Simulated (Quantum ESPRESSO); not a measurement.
# CaSe (Fm-3m): a volume series of phonon spectra, part 4 of 8

Which modes of CaSe drive its thermal expansion?

Measurements to reproduce:
- heat capacity C_P per formula unit 48.1 J/mol/K near room temperature (given in “High-Throughput Prediction of Finite-Temperature Properties using the Quasi-Harmonic Approximation”, 2016, arXiv:1603.06924)

Quantum ESPRESSO 7.5; DFT LDA, scalar-relativistic, plane waves, GBRV ultrasoft pseudopotentials.

So far. Step 3 (Relaxation): After the last step pw.x solved the final cell once more on a basis chosen for it, which moves the energy without moving the atoms. Step 4 (Self-consistent run): On a basis chosen for the relaxed cell the pressure is -0.005 GPa, small enough for phonons.

The database entry behind the starting cell differs from later determinations by our own check (0.1 to 0.3 % short, probably kX units), so it need not match the best structure at ambient conditions.

## Step 5: Born charges and dielectric tensor

In a polar crystal the Born charges and ε∞ give the long-range dipole term that a finite supercell misses. They are those of this k-mesh and were not tested on a denser one; where the gap is small they converge slowly, and the LO modes with them.

ph.in

```
phonons
 &inputph
    prefix='x',
    outdir='./tmp',
    fildyn='x.dyn',
    tr2_ph=1.0d-18,
    epsil=.true.,
 /
0.000000000 0.000000000 0.000000000
```

scf.in

```
 &control
    calculation='scf',
    prefix='x',
    outdir='./tmp',
    pseudo_dir='./pseudo',
    tprnfor=.true.,
    tstress=.true.,
 /
 &system
    ibrav=0,
    nat=2,
    ntyp=2,
    ecutwfc=40.0,
    ecutrho=240.0,
    occupations='fixed',
    nbnd=10,
 /
 &electrons
    conv_thr=1.0d-12,
    mixing_beta=0.7,
    electron_maxstep=100,
 /
ATOMIC_SPECIES
 Ca     40.0780  Ca.upf
 Se     78.9710  Se.upf
CELL_PARAMETERS angstrom
     0.000000000    2.895646575    2.895646575
     2.895646575    0.000000000    2.895646575
     2.895646575    2.895646575    0.000000000
ATOMIC_POSITIONS crystal
 Ca     0.000000000   0.000000000   0.000000000
 Se     0.500000000   0.500000000   0.500000000
K_POINTS automatic
 8 8 8 0 0 0
```

Launch:

```console
$ OMP_NUM_THREADS=1 mpirun -n 8 ph.x -nk 8 -in ph.in > ph.out
```

Log:

```text
[banner, memory and clock lines left out]
Program PHONON v.7.5

     ./tmp/x.save/

     IMPORTANT: XC functional enforced from input :
     Exchange-correlation= PZ
                           (   1   1   0   0   0   0   0)
     Any further DFT definition will be discarded
     Please, verify this is what you really want

     G-vector sticks info

     Reading collected, re-writing distributed wavefunctions in ./tmp/

     Number and degeneracy of irreps per q-point
       N         xq(1)         xq(2)         xq(3)   N irreps
       1   0.000000000   0.000000000   0.000000000       2
        3   3

     Calculation of q =    0.0000000   0.0000000   0.0000000

     phonons

     bravais-lattice index     =            0
     lattice parameter (alat)  =       7.7385  a.u.
     unit-cell volume          =     327.6901 (a.u.)^3
     number of atoms/cell      =            2
     number of atomic types    =            2
     kinetic-energy cut-off    =      40.0000  Ry
     charge density cut-off    =     240.0000  Ry
     convergence threshold     =      1.0E-18
     beta                      =       0.7000
     number of iterations used =            4
     Exchange-correlation= PZ
                           (   1   1   0   0   0   0   0)

     celldm(1)=    7.73855  celldm(2)=    0.00000  celldm(3)=    0.00000
     celldm(4)=    0.00000  celldm(5)=    0.00000  celldm(6)=    0.00000

     crystal axes: (cart. coord. in units of alat)
               a(1) = (  0.0000  0.7071  0.7071 )
               a(2) = (  0.7071  0.0000  0.7071 )
               a(3) = (  0.7071  0.7071  0.0000 )

     reciprocal axes: (cart. coord. in units 2 pi/alat)
               b(1) = ( -0.7071  0.7071  0.7071 )
               b(2) = (  0.7071 -0.7071  0.7071 )
               b(3) = (  0.7071  0.7071 -0.7071 )

     Atoms inside the unit cell:

     Cartesian axes

     site n.  atom      mass           positions (alat units)
        1  Ca     40.0780   tau(    1) = (    0.00000    0.00000    0.00000  )
        2  Se     78.9710   tau(    2) = (    0.70711    0.70711    0.70711  )

     Computing dynamical matrix for
                    q = (   0.0000000   0.0000000   0.0000000 )

     49 Sym.Ops. (with q -> -q+G )

     G cutoff =  364.0578  (  20539 G-vectors)     FFT grid: ( 40, 40, 40)
     G cutoff =  242.7052  (  11191 G-vectors)  smooth grid: ( 32, 32, 32)
     number of k points=    29
                       cart. coord. in units 2pi/alat
        k(    1) = (   0.0000000   0.0000000   0.0000000), wk =   0.0039062
        k(    2) = (   0.0883883   0.0883883  -0.0883883), wk =   0.0312500
        k(    3) = (   0.1767767   0.1767767  -0.1767767), wk =   0.0312500
        k(    4) = (   0.2651650   0.2651650  -0.2651650), wk =   0.0312500
        k(    5) = (  -0.3535534  -0.3535534   0.3535534), wk =   0.0156250
        k(    6) = (   0.1767767   0.0000000   0.0000000), wk =   0.0234375
        k(    7) = (   0.2651650   0.0883883  -0.0883883), wk =   0.0937500
        k(    8) = (   0.3535534   0.1767767  -0.1767767), wk =   0.0937500
        k(    9) = (  -0.2651650  -0.4419417   0.4419417), wk =   0.0937500
        k(   10) = (  -0.1767767  -0.3535534   0.3535534), wk =   0.0937500
        k(   11) = (  -0.0883883  -0.2651650   0.2651650), wk =   0.0937500
        k(   12) = (   0.0000000  -0.1767767   0.1767767), wk =   0.0468750
        k(   13) = (   0.3535534   0.0000000   0.0000000), wk =   0.0234375
        k(   14) = (   0.4419417   0.0883883  -0.0883883), wk =   0.0937500
        k(   15) = (  -0.1767767  -0.5303301   0.5303301), wk =   0.0937500
        k(   16) = (  -0.0883883  -0.4419417   0.4419417), wk =   0.0937500
[...]
k(   22) = (   0.3535534   0.1767767   0.0000000), wk =   0.0937500
        k(   23) = (  -0.2651650  -0.4419417   0.6187184), wk =   0.1875000
        k(   24) = (  -0.1767767  -0.3535534   0.5303301), wk =   0.0937500
        k(   25) = (  -0.1767767  -0.5303301   0.7071068), wk =   0.0937500
        k(   26) = (  -0.0883883  -0.4419417   0.6187184), wk =   0.1875000
        k(   27) = (   0.0000000  -0.3535534   0.5303301), wk =   0.0937500
        k(   28) = (  -0.7071068   0.1767767  -0.0000000), wk =   0.0468750
        k(   29) = (  -0.7071068   0.3535534   0.0000000), wk =   0.0234375

     PseudoPot. # 1 for Ca read from file:
     ./pseudo/Ca.upf
     Pseudo is Ultrasoft + core correction, Zval = 10.0
     Using radial grid of  845 points,  6 beta functions with:
                l(1) =   0
                l(2) =   0
                l(3) =   1
                l(4) =   1
                l(5) =   2
                l(6) =   2
     Q(r) pseudized with  8 coefficients,  rinner =    1.500   1.500   1.500
                                                       1.500   1.500

     PseudoPot. # 2 for Se read from file:
     ./pseudo/Se.upf
     Pseudo is Ultrasoft + core correction, Zval =  6.0
     Using radial grid of  877 points,  6 beta functions with:
                l(1) =   0
                l(2) =   0
                l(3) =   1
                l(4) =   1
                l(5) =   2
                l(6) =   2
     Q(r) pseudized with  8 coefficients,  rinner =    1.300   1.300   1.300
                                                       1.300   1.300

     Mode symmetry, O_h (m-3m)  point group:

     Electric field:
     Dielectric constant
     Born effective charges as d Force / d E

     Atomic displacements:
     There are    2 irreducible representations

     Representation     1      3 modes -  To be done

     Representation     2      3 modes -  To be done

     Alpha used in Ewald sum =   2.4000

     Electric Fields Calculation

      thresh= 1.000E-02 alpha_mix =  0.700 |ddv_scf|^2 =  2.580E-07

      thresh= 5.079E-05 alpha_mix =  0.700 |ddv_scf|^2 =  1.782E-08

      thresh= 1.335E-05 alpha_mix =  0.700 |ddv_scf|^2 =  1.600E-10

      thresh= 1.265E-06 alpha_mix =  0.700 |ddv_scf|^2 =  1.746E-11

      thresh= 4.179E-07 alpha_mix =  0.700 |ddv_scf|^2 =  1.958E-13

      thresh= 4.425E-08 alpha_mix =  0.700 |ddv_scf|^2 =  1.073E-15

      thresh= 3.275E-09 alpha_mix =  0.700 |ddv_scf|^2 =  3.207E-17

      thresh= 5.663E-10 alpha_mix =  0.700 |ddv_scf|^2 =  5.076E-20

     End of electric fields calculation

          Dielectric constant in cartesian axis

          (       6.080294023      -0.000000000      -0.000000000 )
          (      -0.000000000       6.080294023      -0.000000000 )
          (      -0.000000000      -0.000000000       6.080294023 )

          Effective charges (d Force / dE) in cartesian axis without acoustic sum rule applied (asr)

           atom    1  Ca    Mean Z*:        2.35372
      Ex  (        2.35372        0.00000       -0.00000 )
      Ey  (        0.00000        2.35372       -0.00000 )
      Ez  (       -0.00000       -0.00000        2.35372 )
           atom    2  Se    Mean Z*:       -2.36168
      Ex  (       -2.36168       -0.00000       -0.00000 )
      Ey  (       -0.00000       -2.36168       -0.00000 )
      Ez  (       -0.00000       -0.00000       -2.36168 )

          Effective charges Sum: Mean:       -0.00796
             -0.00796       -0.00000       -0.00000
             -0.00000       -0.00796       -0.00000
             -0.00000       -0.00000       -0.00796

          Effective charges (d Force / dE) in cartesian axis with asr applied:
           atom    1  Ca    Mean Z*:        2.35770
      E*x (        2.35770        0.00000        0.00000 )
      E*y (        0.00000        2.35770       -0.00000 )
      E*z (        0.00000        0.00000        2.35770 )
           atom    2  Se    Mean Z*:       -2.35770
      E*x (       -2.35770       -0.00000       -0.00000 )
      E*y (       -0.00000       -2.35770        0.00000 )
      E*z (       -0.00000       -0.00000       -2.35770 )

     Representation #   1 modes #   1   2   3

     Self-consistent Calculation

      thresh= 1.000E-02 alpha_mix =  0.700 |ddv_scf|^2 =  9.757E-08

      thresh= 3.124E-05 alpha_mix =  0.700 |ddv_scf|^2 =  8.025E-09

      thresh= 8.958E-06 alpha_mix =  0.700 |ddv_scf|^2 =  5.054E-10

      thresh= 2.248E-06 alpha_mix =  0.700 |ddv_scf|^2 =  1.057E-11

      thresh= 3.251E-07 alpha_mix =  0.700 |ddv_scf|^2 =  2.404E-13

      thresh= 4.903E-08 alpha_mix =  0.700 |ddv_scf|^2 =  1.293E-15

      thresh= 3.595E-09 alpha_mix =  0.700 |ddv_scf|^2 =  5.464E-17

      thresh= 7.392E-10 alpha_mix =  0.700 |ddv_scf|^2 =  9.972E-20

     End of self-consistent calculation

     Convergence has been achieved

     Representation #   2 modes #   4   5   6

     Self-consistent Calculation

      thresh= 1.000E-02 alpha_mix =  0.700 |ddv_scf|^2 =  1.208E-06

      thresh= 1.099E-04 alpha_mix =  0.700 |ddv_scf|^2 =  1.852E-07

      thresh= 4.304E-05 alpha_mix =  0.700 |ddv_scf|^2 =  6.029E-10

      thresh= 2.455E-06 alpha_mix =  0.700 |ddv_scf|^2 =  2.402E-11

      thresh= 4.901E-07 alpha_mix =  0.700 |ddv_scf|^2 =  2.263E-13

      thresh= 4.757E-08 alpha_mix =  0.700 |ddv_scf|^2 =  4.445E-16

      thresh= 2.108E-09 alpha_mix =  0.700 |ddv_scf|^2 =  2.041E-17

      thresh= 4.517E-10 alpha_mix =  0.700 |ddv_scf|^2 =  2.383E-20

     End of self-consistent calculation

     Convergence has been achieved

     Number of q in the star =    1
     List of q in the star:
          1   0.000000000   0.000000000   0.000000000

          Dielectric constant in cartesian axis

          (       6.080294023      -0.000000000      -0.000000000 )
          (      -0.000000000       6.080294023      -0.000000000 )
          (      -0.000000000      -0.000000000       6.080294023 )

          Effective charges (d Force / dE) in cartesian axis without acoustic sum rule applied (asr)

           atom    1  Ca    Mean Z*:        2.35372
      Ex  (        2.35372        0.00000       -0.00000 )
      Ey  (        0.00000        2.35372       -0.00000 )
      Ez  (       -0.00000       -0.00000        2.35372 )
           atom    2  Se    Mean Z*:       -2.36168
      Ex  (       -2.36168       -0.00000       -0.00000 )
      Ey  (       -0.00000       -2.36168       -0.00000 )
      Ez  (       -0.00000       -0.00000       -2.36168 )

          Effective charges Sum: Mean:       -0.00796
             -0.00796       -0.00000       -0.00000
             -0.00000       -0.00796       -0.00000
             -0.00000       -0.00000       -0.00796

          Effective charges (d Force / dE) in cartesian axis with asr applied:
           atom    1  Ca    Mean Z*:        2.35770
      E*x (        2.35770        0.00000        0.00000 )
      E*y (        0.00000        2.35770       -0.00000 )
      E*z (        0.00000        0.00000        2.35770 )
           atom    2  Se    Mean Z*:       -2.35770
      E*x (       -2.35770       -0.00000       -0.00000 )
      E*y (       -0.00000       -2.35770        0.00000 )
      E*z (       -0.00000       -0.00000       -2.35770 )

     Diagonalizing the dynamical matrix

     q = (    0.000000000   0.000000000   0.000000000 )

 **************************************************************************
     freq (    1) =      -0.248240 [THz] =      -8.280381 [cm-1]
     freq (    2) =      -0.248240 [THz] =      -8.280381 [cm-1]
     freq (    3) =      -0.248240 [THz] =      -8.280381 [cm-1]
     freq (    4) =       5.745510 [THz] =     191.649584 [cm-1]
     freq (    5) =       5.745510 [THz] =     191.649584 [cm-1]
     freq (    6) =       5.745510 [THz] =     191.649584 [cm-1]
 **************************************************************************

     Mode symmetry, O_h (m-3m)  point group:

     freq (   1-   3) =         -8.3  [cm-1]   --> T_1u G_15  G_4- I
     freq (   4-   6) =        191.6  [cm-1]   --> T_1u G_15  G_4- I
```

It took 38 s on 8 MPI ranks of Arm Neoverse V1, shared host; 5 min of CPU time.

Numbers from this step:

```
Γ frequencies : -8.28, -8.28, -8.28, 191.7, 191.7, 191.7 cm⁻¹ (negative: imaginary)
Γ symmetry    : T_1u G_15 G_4- I, T_1u G_15 G_4- I, T_1u G_15 G_4- I, T_1u G_15 G_4- I, T_1u G_15 G_4- I, T_1u G_15 G_4- I
```

ε∞:

```
6.08 0.00 0.00
0.00 6.08 0.00
0.00 0.00 6.08
```

Born charge (rows field, columns displacement), before the sum rule (e), principal values of the symmetric part by kind of site:

| atom | atoms with these values | low | middle | high | mean |
| --- | --- | --- | --- | --- | --- |
| Ca1 | 1 | 2.35 | 2.35 | 2.35 | 2.35 |
| Se2 | 1 | -2.36 | -2.36 | -2.36 | -2.36 |

In full for Se2:

```
-2.36  0.00  0.00
 0.00 -2.36  0.00
 0.00  0.00 -2.36
```

The Born charges sum to zero within 0.0080 e; the rest is removed before use. Acoustic frequencies in this log differ from zero by the error of the sum rule, which ph.x does not impose.

(Continued in part 5 of 8.)

[Logs are printed without paths, hosts, clocks, repeated set-up lines and the standing remarks that a program may print on its own settings, such as how far it seeks lower states.]

[Hosts, paths, dates, database ids (printed as entryN), source tags and the programs' standing remarks are cut or masked in the printed files.]

[A step with changed settings may run another functional than the one named; its input shows which.]

[Of the runs on displaced cells, only some may be shown.]
